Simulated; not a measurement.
# SrO (Fm-3m): C_O, q = −2, part 2 of 2

Wanted: the geometry of C_O at charge −2 in SrO (Fm-3m), and the states that it brings. We take a cell of 54 host atoms with 1 O taken out and 1 C put in.

Plane-wave PAW DFT, r2SCAN; relaxation and single points of a defect supercell at fixed charge in a uniform background.

So far: The structure; Relaxation, r2SCAN.

## 3. Single point on the relaxed structure

Level of this step: plane-wave PAW DFT, r2SCAN; single point of a charged defect supercell on the structure relaxed with r2SCAN; PAW set soft_1.

Defect states can disperse in a cell of this size, so the energy is taken again at a 2×2×2 shifted mesh, on the relaxed structure. This run also reports how far each state near the gap is spread.

The sampling is now a 2×2×2 shifted mesh.

qm2.point/input.yaml reads:

```yaml
crystal:
  checkpoint: "../qm2.relax.run"
  host: checkpoint
total_charge: -2
basis:
  ecutwfc: 500
  xc_grid: 2
hamiltonian:
  xc: r2scan
  pseudopotentials: { kind: paw, paw: { folder: soft_1 } }
kpoints:
  mp_grid: { grid: [2, 2, 2], shift: [0.5, 0.5, 0.5] }
scf:
  occupations: { method: fermi_dirac, width: 0.01 }
  max_iter: 80
output:
  forces: true
  eigenvalues: true
  charged_corrections:
    epsilon: 3.86
    static_epsilon: 21.43
    defect_position: [0.666667, 0.666667, 0.333333]
  eigenstates: { localisation: true }
  populations: true
checkpoint:
  read: "../qm2.relax.run"
  write: "../qm2.point.run"
  compress: false
  write_wavefunctions: false
  write_every: 100000
```

Launch:

```sh
dft run input.yaml --threads 4 --pin off --max-ram 15073MiB --backend cpu --events-out ev --progress --plain --runs-dir out
```

Numbers of over 12 decimals in the logs are rounded to 6 here.

Output:

```text
[...]
crystal.checkpoint: the structure is that of <dir>, a `relax` run, at its step 6: its result, under r2scan at a charge of -2 e; 54 atoms read, 0 with a starting moment; crystal.structure_sha256 for this input is
[...]
Crystal: 54 atoms, lattice volume = 927.516 Å³
Basis set: ecut = 500 eV, 23505 PW (Γ), exchange–correlation on 160×160×160 points (8 copies of the dense FFT grid, shifted against one another)
Bands: 270, of which v1, the nominal top of the filled ones, is band 216 counted from 1 (215 counted from 0)
Symmetry: 1 space group operations
[...]
k-points: 4 of 8 (time reversal used)
[...]
Stability of the state it starts from, as read at its close in the unpolarized treatment: not read negative (Ritz values of 1 − χ₀K, real part plus size of imaginary part, from 1.0 to 1.7, by its mixing steps under no symmetry)
[...]
SCF iter   1: F=—  HF=-111086.993534 eV  |F-HF|=—  |Δ(HF+E_count)|=         —  Δρ=8.22e-4  dr2=9.03e-3  dr2_τ=3.43e-4  ethr=1.17e-6  ⟨swp⟩=14.2  Hψ=11126  notcnv=0  defer=9
eigensolver tolerance schedule calibrated: the retry pair's looser diagonalisation under-reported the residual by θ = 0.44 (0.13/decade); [...]
[...]
SCF iter   2: F=—  HF=-111086.991868 eV  |F-HF|=—  |Δ(HF+E_count)|=   1.67e-3  Δρ=4.09e-4  dr2=9.93e-4  dr2_τ=3.00e-4  ethr=1.17e-6  ⟨swp⟩=3.0  Hψ=1900  notcnv=0  defer=156
[...]
SCF iter   6: F=-111086.993500 eV  HF=-111086.993500 eV  |F-HF|=2.06e-8  |Δ(HF+E_count)|=   2.69e-7  Δρ=3.64e-6  dr2=9.06e-8  dr2_τ=1.24e-8  ethr=1.40e-11  ⟨swp⟩=18.5  Hψ=8206  notcnv=0
SCF 1 converged in 6 iterations: F = -111086.993500 eV  dr2 = 9.06e-8
[...]
SCF converged after 6 iterations
Free energy (F): -111086.993500 eV
[...]
Internal energy: -111086.993500 eV  (E = F + TS)
E sigma→0 (E₀):  -111086.993500 eV
Fermi energy:    11.029237 eV
[...]
--- Forces (eV/Å), atoms counted from 1 ---
  atom   1  Sr     0.00593708     0.00605978     0.00391887
  atom   2  O     -0.01126712    -0.00184237    -0.00638798
  [... 7 atoms left out ...]
  atom  10  O      0.00497303    -0.00829083    -0.00232470
  [... 5 atoms left out ...]
  atom  16  O      0.00288897    -0.00178438    -0.00158230
  [... 10 atoms left out ...]
  atom  27  Sr    -0.01579705    -0.01502515    -0.03320773
  [... 3 atoms left out ...]
  atom  31  Sr    -0.01594765    -0.03455280    -0.01505809
  [... 1 atom left out ...]
  atom  33  Sr     0.03567951     0.01655601     0.01825552
  [... 9 atoms left out ...]
  atom  43  Sr    -0.03571004    -0.01499886    -0.01509465
  [... 1 atom left out ...]
  atom  45  Sr     0.01535011     0.03652974     0.01683229
  [... 3 atoms left out ...]
  atom  49  Sr     0.01561622     0.01658080     0.03813282
  [... 2 atoms left out ...]
  atom  52  C      0.00089268    -0.00243957    -0.00392354
  [... 1 atom left out ...]
  atom  54  O      0.00026325     0.00044620    -0.00035351
  max |Σ_I F_I| component: 1.85e-2 eV/Å
--- Charged-cell corrections in eV (Makov–Payne, q = -2.000 e, ε = 3.860 of the electrons, 21.430 with the ions) ---
[...]
E_corr1          = +2.209667  (monopole, q²α_M/2εL)
  F Makov-Payne    = n/a  (the rows are of the electrons' constant alone; dft place-levels tells what screens the charge)
[...]
--- Band table (eV) ---
[...]
[... further k-points left out ...]
--- Löwdin populations: 54 sites ---
  site symbol       q [e]
     0     Sr      8.3351
     1      O      7.3857
  [... 7 atoms left out ...]
     9      O      7.3835
  [... 5 atoms left out ...]
    15      O      7.3833
  [... 10 atoms left out ...]
    26     Sr      8.3833
  [... 3 atoms left out ...]
    30     Sr      8.3832
  [... 1 atom left out ...]
    32     Sr      8.3832
  [... 9 atoms left out ...]
    42     Sr      8.3832
  [... 1 atom left out ...]
    44     Sr      8.3832
  [... 3 atoms left out ...]
    48     Sr      8.3831
  [... 2 atoms left out ...]
    51      C      6.1906
  [... 1 atom left out ...]
    53      O      7.3833
  spilling = 0.019680 (of n_electrons = 432.000000)
```

The job ended after 78 s (4 threads of Intel Xeon Platinum 8223CL at 3.00GHz (Skylake/Cascade Lake), shared host; peak memory 5.7 GiB; 5 min of CPU time).

Reading the cycles: dr2 is the Hartree energy of the density residual (eV), the measure of convergence; HF is the Harris–Foulkes estimate of the energy, which meets the free energy F at convergence.

Under r2SCAN at a 2×2×2 shifted mesh the largest force component on this structure is 0.04 eV/Å.

From eigenstates.tsv, first k-point; energies on the run's zero. The participation number counts the atoms that a state is spread over, of 54; bands count from 0.

```csv
spin,band,energy (eV),occupation,participation,largest share on,share
both,210,7.291,2.00,20.8,O10,0.06
both,211,7.322,2.00,28.4,O24,0.05
both,212,7.323,2.00,28.4,O12,0.05
both,213,10.517,2.00,2.6,C52,0.60
both,214,10.556,2.00,2.5,C52,0.62
both,215,10.556,2.00,2.5,C52,0.62
both,216,11.729,0.00,48.5,Sr15,0.03
both,217,11.730,0.00,48.5,Sr9,0.03
both,218,11.788,0.00,49.2,Sr51,0.03
both,219,12.238,0.00,48.8,Sr27,0.03
both,220,12.238,0.00,48.8,Sr43,0.03
```

Under r2SCAN at the first k-point of a 2×2×2 shifted mesh, the highest filled state is spread over 3 of 54 atoms, and the lowest empty one, 1.17 eV above it, is spread over 48 of 54 atoms.

Löwdin populations of the atoms near the centre, and their excess over far atoms of the same element, which can also hold differences between inequivalent host sites (the log counts sites from 0):

```csv
atom,distance from the centre (Å),electrons,excess
C52,0.01,6.191,-
Sr45,2.56,8.383,0.048
Sr49,2.57,8.383,0.048
Sr43,2.57,8.383,0.048
Sr33,2.57,8.383,0.048
Sr27,2.57,8.383,0.048
Sr31,2.58,8.383,0.048
O16,3.73,7.383,0.000
```

From the caveats of place-levels on the r2SCAN run of this state at a 2×2×2 shifted mesh, each cut to its opening words:

- charge −2: it parts from the run that its charge is read beside by 2 carriers, of which the mean alone is read, by its potential at epsilon 3.86, taken for that of held [...]
- charge −2: its alignment with the host at atomic sites is doubtful: the cell is too small to show whether the defect's potential has decayed: take a larger one

## 4. What came out

```yaml
charge: −2
total_moment: none, the run has no spin polarisation
energy_gained_in_the_first_finished_relaxation_of_this_state_as_set_up: 1.02 eV, from the randomly displaced start
largest_displacement_from_the_ideal_sites: 0.09 Å
neighbours_of_c52: Sr 2.57, Sr 2.57, Sr 2.57, Sr 2.57, Sr 2.57, Sr 2.57 Å
correction_by_place_levels_image_charge_and_alignment_r2scan: 0.44 eV
move_of_c52_off_its_site: 0.00 Å
highest_filled_state_at_the_first_k_point: spread over 3 of 54 atoms
lowest_empty_state_at_the_first_k_point: 1.17 eV above it, spread over 48 of 54 atoms
```

At charge −2 the cell relaxes by 1.02 eV from its start (a figure that depends in part on that start) in its first finished relaxation; after the last one (r2SCAN) atoms stand up to 0.09 Å from the ideal sites; at the first k-point the highest filled state is spread over 3 of 54 atoms and the lowest empty one lies 1.17 eV above it. place-levels (r2SCAN) holds charge −2 at 0 μB, and puts (−1/−2) at 3.57 eV above the valence top, with a gap of 3.80 eV. The energy fell by 1.019 eV from the randomly displaced start; against the sites as typed, O14 ends farthest off, by 0.09 Å, once the mean shift is taken out. Against a neutral run at the same places, place-levels reads the difference in charge as narrow (1.33 Å where it is widest against the cell, wide from 1.55 Å); the carrier so read can be that of either run. What this leaves open: r2SCAN makes the gap too small and tends to spread out bound carriers.

[Logs are printed without paths, hosts, clocks, repeated set-up lines and the standing remarks that a program may print on its own settings, such as how far it seeks lower states.]

[Hosts, paths, dates, database ids (printed as entryN), source tags and the programs' standing remarks are cut or masked in the printed files.]

[A defect's name tells the site on which it was built; relaxed atoms can leave that site.]

[For some hosts the program warned that the k-mesh of the response run may be too coarse for force constants and the static dielectric constant; such warnings are not shown here.]
